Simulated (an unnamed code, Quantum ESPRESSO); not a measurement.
Consider MnS (Fm-3m), space group Fm-3m.

```xyz
2
Lattice="0.0000 2.5586 2.5586 2.5586 0.0000 2.5586 2.5586 2.5586 0.0000" Properties=species:S:1:pos:R:3 pbc="T T T"
Mn    0.0000    0.0000    0.0000
S     2.5586    2.5586    2.5586
```

Level of theory: DFT PBE, scalar-relativistic, plane waves, PAW, in the unnamed code. Run with cutoff 420 eV, 6×6×6 k-mesh, Fermi-Dirac occupations, smearing width 0.1 eV, collinear spin, 8×8×8 scattering mesh, electron occupations off, 2×2×2 q-mesh, starting moments 4.5 0.16 μB. The run is spin-polarised. The crystal may be a metal at this level alone. The resistivity is not converged: the component that moves most changes by 27 % between the two finest meshes at 300 K.

Phonon-limited, linearised Boltzmann equation on a 8x8x8 mesh.

Give the resistivity against temperature at this level of theory.

Above the Debye range the phonon population grows as T, and so does the scattering: the resistivity is close to linear in T. The resistivity, along x is 21.8 μΩ cm at 300 K, going as T^1.1 above 200 K.

Table of resistivity, along x by temperature:

| temperature (K) | resistivity, along x (μΩ cm) |
| --- | --- |
| 20 | 0.0123 |
| 50 | 0.716 |
| 77 | 2.47 |
| 100 | 4.43 |
| 150 | 8.98 |
| 200 | 13.4 |
| 300 | 21.8 |
| 400 | 29.9 |
| 600 | 45.9 |
| 800 | 62 |

Measured cost: 44 s on 4 threads of Arm Neoverse N1, shared host (unnamed code, DFPT phonons and electron-phonon coupling, PBE, spin-polarised, MnS, 2 atoms, k-mesh 6×6×6, cutoff 420 eV, q-mesh 2×2×2, dense mesh 8×8×8).

[Logs are printed without paths, hosts, clocks, repeated set-up lines and the standing remarks that a program may print on its own settings, such as how far it seeks lower states.]

[Hosts, paths, dates, database ids (printed as entryN), source tags and the programs' standing remarks are cut or masked in the printed files.]

[This study's Quantum ESPRESSO runs used version 7.5.]
